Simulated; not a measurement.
## The hydrogen interstitial H_i (antibonding, by Se) in CdSe (P6_3mc) at charge −1

Aim: the structure, spin and electronic states of H_i (antibonding, by Se) in CdSe (P6_3mc) with charge −1. The model is a cell of 72 host atoms with 1 H put in.

Main program and level: unnamed code; plane-wave PAW DFT, r2SCAN and PBEsol; relaxation and single points of a defect supercell at fixed charge in a uniform background.

### Step 1. Set-up

The cell holds 73 atoms: 36 Cd, 36 Se and 1 H. Cell: a = 13.023 Å, b = 13.023 Å, c = 14.159 Å, α = 90.0°, β = 90.0°, γ = 120.0°. It derives from CdSe (space group P6_3mc). Nearest the centre at fractional (0.618, 0.569, 0.403): H73 at 0.00 Å, Se36 at 1.49 Å, Cd37 at 2.57 Å, Cd61 at 2.57 Å, Cd34 at 2.58 Å, Se44 at 3.24 Å, Se68 at 3.24 Å, Se35 at 3.74 Å. The cell carries charge −1.

The host's dielectric constants go in as inputs: (8.02, 8.02, 8.09) for the electrons alone, (11.43, 11.43, 12.09) with the ions, computed on the host (DFPT, PBEsol, on the r2SCAN cell), and a cell off the functional's own equilibrium shifts the ionic part.

The cell's shortest repeat is 13.0 Å.

### Step 2. Relaxation, r2SCAN

Random displacements of about 0.05 Å break the site symmetry at the start, so that the relaxation can reach a distorted minimum if there is one. Forces are taken at one point at (¼, ¼, ¼). The cell holds 1 electron more than the neutral one, with a uniform background that keeps it neutral on the whole.

The input, qm1.relax/input.yaml:

```yaml
crystal:
  lattice:
    - [13.02269577, 0.0, 0.0]
    - [-6.51134789, 11.27798537, 0.0]
    - [0.0, 0.0, 14.15932736]
  atoms:
    - { symbol: Cd, position: [0.11111111, 0.22222222, 2.861e-05] }
    - { symbol: Cd, position: [0.22222222, 0.11111111, 0.25002861] }
    - { symbol: Se, position: [0.11111111, 0.22222222, 0.18797139] }
    - { symbol: Se, position: [0.22222222, 0.11111111, 0.43797139] }
    - { symbol: Cd, position: [0.11111111, 0.22222222, 0.50002861] }
    - { symbol: Cd, position: [0.22222222, 0.11111111, 0.75002861] }
    - { symbol: Se, position: [0.11111111, 0.22222222, 0.68797139] }
    - { symbol: Se, position: [0.22222222, 0.11111111, 0.93797139] }
    - { symbol: Cd, position: [0.11111111, 0.55555556, 2.861e-05] }
    - { symbol: Cd, position: [0.22222222, 0.44444444, 0.25002861] }
    - { symbol: Se, position: [0.11111111, 0.55555556, 0.18797139] }
    - { symbol: Se, position: [0.22222222, 0.44444444, 0.43797139] }
    - { symbol: Cd, position: [0.11111111, 0.55555556, 0.50002861] }
    - { symbol: Cd, position: [0.22222222, 0.44444444, 0.75002861] }
    - { symbol: Se, position: [0.11111111, 0.55555556, 0.68797139] }
    - { symbol: Se, position: [0.22222222, 0.44444444, 0.93797139] }
    - { symbol: Cd, position: [0.11111111, 0.88888889, 2.861e-05] }
    - { symbol: Cd, position: [0.22222222, 0.77777778, 0.25002861] }
    - { symbol: Se, position: [0.11111111, 0.88888889, 0.18797139] }
    - { symbol: Se, position: [0.22222222, 0.77777778, 0.43797139] }
    - { symbol: Cd, position: [0.11111111, 0.88888889, 0.50002861] }
    - { symbol: Cd, position: [0.22222222, 0.77777778, 0.75002861] }
    - { symbol: Se, position: [0.11111111, 0.88888889, 0.68797139] }
    - { symbol: Se, position: [0.22222222, 0.77777778, 0.93797139] }
    - { symbol: Cd, position: [0.44444444, 0.22222222, 2.861e-05] }
    - { symbol: Cd, position: [0.55555556, 0.11111111, 0.25002861] }
    - { symbol: Se, position: [0.44444444, 0.22222222, 0.18797139] }
    - { symbol: Se, position: [0.55555556, 0.11111111, 0.43797139] }
    - { symbol: Cd, position: [0.44444444, 0.22222222, 0.50002861] }
    - { symbol: Cd, position: [0.55555556, 0.11111111, 0.75002861] }
    - { symbol: Se, position: [0.44444444, 0.22222222, 0.68797139] }
    - { symbol: Se, position: [0.55555556, 0.11111111, 0.93797139] }
    - { symbol: Cd, position: [0.44444444, 0.55555556, 2.861e-05] }
    - { symbol: Cd, position: [0.55555556, 0.44444444, 0.25002861] }
    - { symbol: Se, position: [0.44444444, 0.55555556, 0.18797139] }
    - { symbol: Se, position: [0.55555556, 0.44444444, 0.43797139] }
    - { symbol: Cd, position: [0.44444444, 0.55555556, 0.50002861] }
    - { symbol: Cd, position: [0.55555556, 0.44444444, 0.75002861] }
    - { symbol: Se, position: [0.44444444, 0.55555556, 0.68797139] }
    - { symbol: Se, position: [0.55555556, 0.44444444, 0.93797139] }
    - { symbol: Cd, position: [0.44444444, 0.88888889, 2.861e-05] }
    - { symbol: Cd, position: [0.55555556, 0.77777778, 0.25002861] }
    - { symbol: Se, position: [0.44444444, 0.88888889, 0.18797139] }
    - { symbol: Se, position: [0.55555556, 0.77777778, 0.43797139] }
    - { symbol: Cd, position: [0.44444444, 0.88888889, 0.50002861] }
    - { symbol: Cd, position: [0.55555556, 0.77777778, 0.75002861] }
    - { symbol: Se, position: [0.44444444, 0.88888889, 0.68797139] }
    - { symbol: Se, position: [0.55555556, 0.77777778, 0.93797139] }
    - { symbol: Cd, position: [0.77777778, 0.22222222, 2.861e-05] }
    - { symbol: Cd, position: [0.88888889, 0.11111111, 0.25002861] }
    - { symbol: Se, position: [0.77777778, 0.22222222, 0.18797139] }
    - { symbol: Se, position: [0.88888889, 0.11111111, 0.43797139] }
    - { symbol: Cd, position: [0.77777778, 0.22222222, 0.50002861] }
    - { symbol: Cd, position: [0.88888889, 0.11111111, 0.75002861] }
    - { symbol: Se, position: [0.77777778, 0.22222222, 0.68797139] }
    - { symbol: Se, position: [0.88888889, 0.11111111, 0.93797139] }
    - { symbol: Cd, position: [0.77777778, 0.55555556, 2.861e-05] }
    - { symbol: Cd, position: [0.88888889, 0.44444444, 0.25002861] }
    - { symbol: Se, position: [0.77777778, 0.55555556, 0.18797139] }
    - { symbol: Se, position: [0.88888889, 0.44444444, 0.43797139] }
    - { symbol: Cd, position: [0.77777778, 0.55555556, 0.50002861] }
    - { symbol: Cd, position: [0.88888889, 0.44444444, 0.75002861] }
    - { symbol: Se, position: [0.77777778, 0.55555556, 0.68797139] }
    - { symbol: Se, position: [0.88888889, 0.44444444, 0.93797139] }
    - { symbol: Cd, position: [0.77777778, 0.88888889, 2.861e-05] }
    - { symbol: Cd, position: [0.88888889, 0.77777778, 0.25002861] }
    - { symbol: Se, position: [0.77777778, 0.88888889, 0.18797139] }
    - { symbol: Se, position: [0.88888889, 0.77777778, 0.43797139] }
    - { symbol: Cd, position: [0.77777778, 0.88888889, 0.50002861] }
    - { symbol: Cd, position: [0.88888889, 0.77777778, 0.75002861] }
    - { symbol: Se, position: [0.77777778, 0.88888889, 0.68797139] }
    - { symbol: Se, position: [0.88888889, 0.77777778, 0.93797139] }
    - { symbol: H, position: [0.618019, 0.569372, 0.403009] }
  host:
    repeats: [3, 3, 2]
    atoms:
      - { symbol: Cd, position: [0.33333333, 0.66666667, 5.722e-05] }
      - { symbol: Cd, position: [0.66666667, 0.33333333, 0.50005722] }
      - { symbol: Se, position: [0.33333333, 0.66666667, 0.37594278] }
      - { symbol: Se, position: [0.66666667, 0.33333333, 0.87594278] }
total_charge: -1
basis:
  ecutwfc: 500
  xc_grid: 2
hamiltonian:
  xc: r2scan
  pseudopotentials: { kind: paw, paw: { folder: soft_1 } }
kpoints:
  mp_grid: { grid: [1, 1, 1], shift: [0.25, 0.25, 0.25] }
scf:
  occupations: { method: fixed }
  max_iter: 60
output:
  forces: true
  charged_corrections:
    epsilon: [8.02, 8.02, 8.09]
    static_epsilon: [11.43, 11.43, 12.09]
    defect_position: [0.618019, 0.569372, 0.403009]
relax:
  f_tol: 0.02
  max_steps: 80
  random_displacement: { amplitude: 0.05, seed: 2561 }
checkpoint:
  write: "../qm1.relax.run"
  compress: false
  write_wavefunctions: true
  write_every: 100000
```

Run with:

```
dft run input.yaml --threads 6 --pin off --max-ram 37683MiB --backend cuda --events-out ev --progress --plain --runs-dir out
```

Numbers of over 12 decimals in the logs are rounded to 6 here.

Log:

```text
[... repeated set-up lines and file paths are left out, and long positions are rounded to six places ...]
Engine: dft, x86_64-unknown-linux-gnu
Pseudopotentials: kind: paw
Pseudopotential: Cd, paw, valence charge 20, recommended cutoff 500 eV (meta_gga), soft_1/Cd.paw
Pseudopotential: Se, paw, valence charge 16, recommended cutoff 500 eV (meta_gga), soft_1/Se.paw
Pseudopotential: H, paw, valence charge 1, recommended cutoff 500 eV (meta_gga), soft_1/H.paw
Functional definition: r2SCAN
  parameter k0 = 0.174
  parameter k1 = 0.065
  parameter a1 = 4.9479
  exchange = r2scan_x(k0 = k0, k1 = k1, a1 = a1)
  correlation = r2scan_c
device memory: the entry about to start is reckoned to put 11.1 GiB on a device that reports 41.3 GiB free
GPU FFT provider: cuFFT
GPU libraries: cuBLAS 13.8.2, cuFFT 12.4.0, cuSOLVER 12.3.4
Crystal: 73 atoms, lattice volume = 2079.577 Å³
Basis set: ecut = 500 eV, 52785 PW (Γ), exchange–correlation on 192×192×216 points (8 copies of the dense FFT grid, shifted against one another)
Bands: 779, of which v1, the nominal top of the filled ones, is band 649 counted from 1 (648 counted from 0)
Symmetry: 1 space group operations
k-points: 1
Non-local potential: Cd, projectors of the file, l = 0: 3, l = 1: 2, l = 2: 2, l = 3: 1
Non-local potential: Se, projectors of the file, l = 0: 2, l = 1: 2, l = 2: 3, l = 3: 1
Non-local potential: H, projectors of the file, l = 0: 2, l = 1: 1
PAW form: soft (Blöchl's): semilocal exchange-correlation on the pseudo side does not see the compensation charge
PAW frozen core: Cd, regenerated for the run's functional (the file was generated under x = pbe(κ = 0.804, μ = 0.219515), c = pbe(β = 0.066725))
PAW frozen core: Se, regenerated for the run's functional (the file was generated under x = pbe(κ = 0.804, μ = 0.219515), c = pbe(β = 0.066725))
PAW one-centre angular grid: Cd, 590 points (default); XC on 160 Gauss nodes
PAW one-centre angular grid: Se, 590 points (default); XC on 160 Gauss nodes
PAW one-centre angular grid: H, 302 points (default); XC on 160 Gauss nodes
Initial density: superposition of atomic densities (chi_scale 0.1, normalization cell, long waves kept (reshape's long-wave potential 0.02 eV rms))
Initial wavefunctions: pseudopotential atomic-orbital guess
GPU buffer pool allocated for 995328 grid points (all kernels)
GPU transforms: local potential and band sums: pruned to the plane-wave sphere, on 96×96×108
Functional: x = r2scan, c = r2scan; τ floored in thin density (d = 2e-4 eV/Å³)
SCF iter   1: F=—  HF=-494943.122647 eV  |F-HF|=—  |Δ(HF+E_count)|=         —  Δρ=5.02e-2  dr2=4.76e1  dr2_τ=1.06e-1  ethr=3.10e-3  ⟨swp⟩=5.0  Hψ=2134  notcnv=0  defer=127
preconditioner: auto → Resta (q_TF=auto, 2.522 Å⁻¹)  ε∞=3.5  [insulator: Δε(μ)=0.264 eV  Ē_g=13.099 eV  n_scr=562 (ndim 8)  ℏωp=20.8 eV  f_vac=0.171  ε∞_Penn≈3.5]
SCF iter   2: F=—  HF=-494930.390094 eV  |F-HF|=—  |Δ(HF+E_count)|=    1.27e1  Δρ=2.08e-2  dr2=6.26e0  dr2_τ=4.66e-1  ethr=3.10e-3  ⟨swp⟩=3.0  Hψ=1160  notcnv=0  defer=127
SCF iter   3: F=—  HF=-494929.570193 eV  |F-HF|=—  |Δ(HF+E_count)|=   8.20e-1  Δρ=8.66e-3  dr2=1.94e0  dr2_τ=2.31e-2  ethr=4.83e-4  ⟨swp⟩=3.0  Hψ=1164  notcnv=0  defer=128
SCF iter   4: F=—  HF=-494929.562178 eV  |F-HF|=—  |Δ(HF+E_count)|=   8.02e-3  Δρ=4.80e-3  dr2=2.03e0  dr2_τ=2.16e-2  ethr=1.49e-4  ⟨swp⟩=3.0  Hψ=1376  notcnv=0  defer=127
SCF iter   5: F=—  HF=-494929.434653 eV  |F-HF|=—  |Δ(HF+E_count)|=   1.28e-1  Δρ=1.34e-3  dr2=1.34e-1  dr2_τ=1.37e-3  ethr=1.49e-4  ⟨swp⟩=3.0  Hψ=1006  notcnv=0  defer=128
SCF iter   6: F=—  HF=-494929.441343 eV  |F-HF|=—  |Δ(HF+E_count)|=   6.69e-3  Δρ=4.91e-4  dr2=7.58e-3  dr2_τ=2.07e-4  ethr=1.03e-5  ⟨swp⟩=3.0  Hψ=982  notcnv=0  defer=128
SCF iter   7: F=—  HF=-494929.458458 eV  |F-HF|=—  |Δ(HF+E_count)|=   1.71e-2  Δρ=2.13e-4  dr2=2.09e-3  dr2_τ=2.76e-5  ethr=5.84e-7  ⟨swp⟩=2.0  Hψ=1280  notcnv=0  defer=128
SCF iter   8: F=—  HF=-494929.458876 eV  |F-HF|=—  |Δ(HF+E_count)|=   4.18e-4  Δρ=6.32e-5  dr2=1.69e-4  dr2_τ=3.45e-6  ethr=1.61e-7  ⟨swp⟩=2.0  Hψ=1158  notcnv=0  defer=128
SCF iter   9: F=—  HF=-494929.458910 eV  |F-HF|=—  |Δ(HF+E_count)|=   3.35e-5  Δρ=2.59e-5  dr2=3.85e-5  dr2_τ=4.63e-7  ethr=1.30e-8  ⟨swp⟩=3.0  Hψ=1159  notcnv=0  defer=128
SCF iter  10: F=-494929.458914 eV  HF=-494929.458914 eV  |F-HF|=2.22e-7  |Δ(HF+E_count)|=   4.69e-6  Δρ=7.20e-6  dr2=1.47e-6  dr2_τ=5.27e-8  ethr=7.70e-10  ⟨swp⟩=4.0  Hψ=2467  notcnv=0
SCF 1 converged in 10 iterations: F = -494929.458914 eV  dr2 = 1.47e-6
  greatest PAW one-centre occupation: 1.002 electrons in one spin orbital (limit 2), on the Cd atom at site 28 (counted from 0), in its partial waves of l = 0
relax step   1: F+E_penalty+E_count = -494929.45891446 eV  Δ(F+E_penalty+E_count) = +0.000e0 eV  max|allowed force component| = 1.776e0 eV/Å  Δτ_max = 0.0000 Å  (10 SCF iters, dr2 threshold 1.00e-5 eV, accepted)
[... the SCF cycles and remarks between the steps are left out from here to the last step ...]
relax step   2: F+E_penalty+E_count = -494930.38324125 eV  Δ(F+E_penalty+E_count) = -9.243e-1 eV  max|allowed force component| = 2.167e-1 eV/Å  Δτ_max = 0.1945 Å  (7 SCF iters, dr2 threshold 1.00e-4 eV, accepted)
relax step   3: F+E_penalty+E_count = -494930.49793520 eV  Δ(F+E_penalty+E_count) = -1.147e-1 eV  max|allowed force component| = 1.780e-1 eV/Å  Δτ_max = 0.2000 Å  (8 SCF iters, dr2 threshold 2.94e-6 eV, accepted)
relax step   4: F+E_penalty+E_count = -494930.55733641 eV  Δ(F+E_penalty+E_count) = -5.940e-2 eV  max|allowed force component| = 2.562e-1 eV/Å  Δτ_max = 0.1982 Å  (8 SCF iters, dr2 threshold 1.98e-6 eV, accepted)
relax step   5: F+E_penalty+E_count = -494930.62512493 eV  Δ(F+E_penalty+E_count) = -6.779e-2 eV  max|allowed force component| = 2.939e-1 eV/Å  Δτ_max = 0.1927 Å  (7 SCF iters, dr2 threshold 4.43e-5 eV, accepted)
relax step   6: F+E_penalty+E_count = -494930.71661088 eV  Δ(F+E_penalty+E_count) = -9.149e-2 eV  max|allowed force component| = 3.508e-1 eV/Å  Δτ_max = 0.1948 Å  (6 SCF iters, dr2 threshold 8.64e-5 eV, accepted)
relax step   7: F+E_penalty+E_count = -494930.80608011 eV  Δ(F+E_penalty+E_count) = -8.947e-2 eV  max|allowed force component| = 2.827e-1 eV/Å  Δτ_max = 0.1949 Å  (6 SCF iters, dr2 threshold 1.00e-4 eV, accepted)
relax step   8: F+E_penalty+E_count = -494930.87254087 eV  Δ(F+E_penalty+E_count) = -6.646e-2 eV  max|allowed force component| = 9.277e-2 eV/Å  Δτ_max = 0.1940 Å  (6 SCF iters, dr2 threshold 5.19e-5 eV, accepted)
[...]
relax step  13: F+E_penalty+E_count = -494931.03781303 eV  Δ(F+E_penalty+E_count) = -5.211e-2 eV  max|allowed force component| = 1.856e-1 eV/Å  Δτ_max = 0.2000 Å  (6 SCF iters, dr2 threshold 1.00e-4 eV, accepted)
relax step  14: F+E_penalty+E_count = -494931.07219610 eV  Δ(F+E_penalty+E_count) = -3.438e-2 eV  max|allowed force component| = 2.030e-1 eV/Å  Δτ_max = 0.1912 Å  (7 SCF iters, dr2 threshold 8.42e-6 eV, accepted)
relax step  15: F+E_penalty+E_count = -494931.11574996 eV  Δ(F+E_penalty+E_count) = -4.355e-2 eV  max|allowed force component| = 1.138e-1 eV/Å  Δτ_max = 0.1915 Å  (7 SCF iters, dr2 threshold 1.01e-5 eV, accepted)
relax step  16: F+E_penalty+E_count = -494931.11960373 eV  Δ(F+E_penalty+E_count) = -3.854e-3 eV  max|allowed force component| = 1.569e-1 eV/Å  Δτ_max = 0.1479 Å  (8 SCF iters, dr2 threshold 4.07e-6 eV, accepted)
relax step  17: F+E_penalty+E_count = -494931.13094219 eV  Δ(F+E_penalty+E_count) = -1.134e-2 eV  max|allowed force component| = 3.231e-2 eV/Å  Δτ_max = 0.0862 Å  (7 SCF iters, dr2 threshold 7.73e-6 eV, accepted)
relax step  18: F+E_penalty+E_count = -494931.13187167 eV  Δ(F+E_penalty+E_count) = -9.295e-4 eV  max|allowed force component| = 3.810e-2 eV/Å  Δτ_max = 0.0206 Å  (8 SCF iters, accepted)
SCF iter   1: F=—  HF=-494931.089482 eV  |F-HF|=—  |Δ(HF+E_count)|=         —  Δρ=3.33e-4  dr2=2.07e-3  dr2_τ=2.38e-2  ethr=2.02e-6  ⟨swp⟩=5.0  Hψ=1824  notcnv=0  defer=128
SCF iter   2: F=—  HF=-494931.103036 eV  |F-HF|=—  |Δ(HF+E_count)|=   1.36e-2  Δρ=1.40e-4  dr2=2.06e-4  dr2_τ=2.49e-5  ethr=1.60e-7  ⟨swp⟩=3.0  Hψ=1626  notcnv=0  defer=128
SCF iter   3: F=—  HF=-494931.132124 eV  |F-HF|=—  |Δ(HF+E_count)|=   2.91e-2  Δρ=6.24e-5  dr2=4.07e-5  dr2_τ=3.82e-6  ethr=1.59e-8  ⟨swp⟩=2.0  Hψ=1303  notcnv=0  defer=125
SCF iter   4: F=—  HF=-494931.132154 eV  |F-HF|=—  |Δ(HF+E_count)|=   2.98e-5  Δρ=2.32e-5  dr2=1.03e-5  dr2_τ=3.77e-7  ethr=3.14e-9  ⟨swp⟩=2.0  Hψ=1303  notcnv=0  defer=125
SCF iter   5: F=—  HF=-494931.132159 eV  |F-HF|=—  |Δ(HF+E_count)|=   4.40e-6  Δρ=8.28e-6  dr2=1.95e-6  dr2_τ=2.09e-8  ethr=7.94e-10  ⟨swp⟩=3.0  Hψ=1304  notcnv=0  defer=127
SCF iter   6: F=—  HF=-494931.132159 eV  |F-HF|=—  |Δ(HF+E_count)|=   9.84e-8  Δρ=4.06e-6  dr2=5.27e-7  dr2_τ=2.87e-9  ethr=1.50e-10  ⟨swp⟩=2.0  Hψ=1269  notcnv=0  defer=127
SCF iter   7: F=—  HF=-494931.132159 eV  |F-HF|=—  |Δ(HF+E_count)|=   3.33e-8  Δρ=1.83e-6  dr2=1.03e-7  dr2_τ=7.22e-10  ethr=4.06e-11  ⟨swp⟩=2.0  Hψ=1269  notcnv=0  defer=127
SCF iter   8: F=-494931.132159 eV  HF=-494931.132159 eV  |F-HF|=1.69e-9  |Δ(HF+E_count)|=   9.95e-9  Δρ=3.36e-7  dr2=2.74e-9  dr2_τ=6.76e-11  ethr=7.70e-12  ⟨swp⟩=4.0  Hψ=2154  notcnv=0
SCF 19 converged in 8 iterations: F = -494931.132159 eV  dr2 = 2.74e-9
relax step  19: F+E_penalty+E_count = -494931.13215854 eV  Δ(F+E_penalty+E_count) = -2.869e-4 eV  max|allowed force component| = 5.972e-3 eV/Å  Δτ_max = 0.0081 Å  (8 SCF iters, accepted)
NSCF: frozen V_eff on 1 k-points
the band table was solved once a step of the walk had ended and its energy, with any forces and stress, was formed, with the checks that follow a solve (2987 applications of the Hamiltonian). They found nothing against the state; [...]
iter 1 solved again at ethr=1.00e-12 eV; its pass at ethr=3.10e-3 eV (dr2=2.84e-9 eV) is discarded
SCF iter   1: F=—  HF=-494931.132158 eV  |F-HF|=—  |Δ(HF+E_count)|=         —  Δρ=3.35e-7  dr2=2.73e-9  dr2_τ=6.76e-11  ethr=1.00e-12  ⟨swp⟩=2.0  Hψ=2810  notcnv=0
SCF iter   2: F=-494931.132158 eV  HF=-494931.132158 eV  |F-HF|=2.33e-10  |Δ(HF+E_count)|=  2.91e-10  Δρ=1.70e-7  dr2=8.45e-10  dr2_τ=2.86e-11  ethr=1.00e-12  ⟨swp⟩=3.0  Hψ=1937  notcnv=0
SCF 20 converged in 2 iterations: F = -494931.132158 eV  dr2 = 8.45e-10
NSCF: frozen V_eff on 1 k-points
the band table was solved once a step of the walk had ended and its energy, with any forces and stress, was formed, with the checks that follow a solve (2383 applications of the Hamiltonian). They found nothing against the state; [...]
SCF converged after 2 iterations
Free energy (F): -494931.132158 eV
Harris-Foulkes:  -494931.132158 eV  (|F-HF|=2.33e-10)
Internal energy: -494931.132158 eV  (E = F + TS)
E sigma→0 (E₀):  -494931.132158 eV
Fermi energy:    7.632901 eV
--- Per-component energies (eV) ---
  E_band       = -34024.339063
  E_kinetic    = 19879.570235
  E_local      = -241203.363089  (includes V_loc(G=0)·N_el)
  E_nonlocal   = -8371.983299
  E_hartree    = 117178.495745
  E_xc         = -8272.959645
  E_vxc        = -11317.621323  (∫ρ·V_xc dr)
  E_paw        = -225497.372219  (= ΣΔE_a)
  E_vpaw       = -28078.902823  (= ΣTr[D̂ρ^β])
  E_aug_tail   = 0.000088  (compensation charges beyond the density's cutoff)
  E_vtau       = 710.969680  (kinetic-family band-sum trace: ∫τ·v_τ [+ j·A + Jᵃ·Aᵃ] dr)
  E_ewald      = -148559.657084
  E_core_change = -83.862891  (= ΣΔE_core)
  E_smearing   = -0.000000  (= −TS)
  E_closure    = 0.000000  (closes the sum)
  E_deformation_potential = -12.555533  (in the stress; not in F)
  Σ components = -494931.132158   (vs F -494931.132158, Δ=0.00e0)
--- Forces (eV/Å), atoms counted from 1 ---
  atom   1  Cd    -0.00014831     0.00024840     0.00077202
  atom   2  Cd    -0.00065036     0.00027706    -0.00079541
  [... 31 atoms left out ...]
  atom  34  Cd     0.00131406     0.00453156    -0.00383068
  atom  35  Se     0.00235762     0.00047533     0.00270255
  atom  36  Se     0.00317456     0.00500778     0.00129510
  atom  37  Cd     0.00022553     0.00259476    -0.00098161
  [... 6 atoms left out ...]
  atom  44  Se     0.00472012    -0.00426106    -0.00037651
  [... 14 atoms left out ...]
  atom  59  Se    -0.00403116     0.00027383     0.00401665
  [... 1 atom left out ...]
  atom  61  Cd    -0.00538529    -0.00596474    -0.00040344
  [... 6 atoms left out ...]
  atom  68  Se    -0.00375255    -0.00454853     0.00034749
  atom  69  Cd     0.00077153    -0.00040245     0.00066826
  [... 3 atoms left out ...]
  atom  73  H      0.00041819     0.00286830    -0.00077377
  max |Σ_I F_I| component: 7.02e-3 eV/Å
--- Charged-cell corrections in eV (Makov–Payne, q = -1.000 e, ε = [11.430, 11.430, 12.090]) ---
  F (periodic)     = -494931.132158  (uncorrected; the corrections below are reported, never added to it)
  E_corr1          = +0.137775  (monopole, q²α_M/2ε̄L, of the cell on which ε is isotropic)
  F Makov-Payne    = -494930.994383  (F + E_corr1; no measured alignment; for a localised charge, not one spread in a band: unchecked)
  no potential alignment in this run, which stands beside a crystal: run the host's input off dft write-host-input, and read the two finished runs by dft place-levels (neither reads a slab, a wire or a sheet, whose cell leaves a vacuum)
--- Band table (eV) ---
  k-point 0: bands = ["-97.8151", "-97.8096", "-97.8062", "-97.8059", [... 771 left out ...] "15.0389", "15.0611", "15.0960", "15.1646"]
--- Relaxed structure (19 steps of the walk, 19 accepted, 0 SCFs on fresh bases) ---
  F+E_penalty+E_count = -494931.13215854 eV   max|allowed force component| = 5.972e-3 eV/Å
  atoms:
    - { symbol: Cd, position: [0.109403, 0.221628, 0.003179] }
    - { symbol: Cd, position: [0.226141, 0.112200, 0.257298] }
    [... 31 atoms left out ...]
    - { symbol: Cd, position: [0.554778, 0.441156, 0.226536] }
    - { symbol: Se, position: [0.439555, 0.556420, 0.182239] }
    - { symbol: Se, position: [0.596142, 0.533805, 0.400664] }
    - { symbol: Cd, position: [0.440795, 0.567629, 0.500470] }
    [... 6 atoms left out ...]
    - { symbol: Se, position: [0.558799, 0.791591, 0.441580] }
    [... 14 atoms left out ...]
    - { symbol: Se, position: [0.784358, 0.559182, 0.183426] }
    [... 1 atom left out ...]
    - { symbol: Cd, position: [0.704443, 0.452387, 0.520920] }
    [... 6 atoms left out ...]
    - { symbol: Se, position: [0.893522, 0.768064, 0.447389] }
    - { symbol: Cd, position: [0.785468, 0.882855, 0.495984] }
    [... 3 atoms left out ...]
    - { symbol: H, position: [0.639098, 0.649800, 0.350167] }
```

It took 84 s on 1 × NVIDIA H100 80GB HBM3 with 6 threads of AMD EPYC 7R13 (Zen 3), shared host; peak memory 4.1 GiB.

(Continued in part 2 of 2.)

[Logs are printed without paths, hosts, clocks, repeated set-up lines and the standing remarks that a program may print on its own settings, such as how far it seeks lower states.]

[Hosts, paths, dates, database ids (printed as entryN), source tags and the programs' standing remarks are cut or masked in the printed files.]

[A defect's name tells the site on which it was built; relaxed atoms can leave that site.]

[For some hosts the program warned that the k-mesh of the response run may be too coarse for force constants and the static dielectric constant; such warnings are not shown here.]
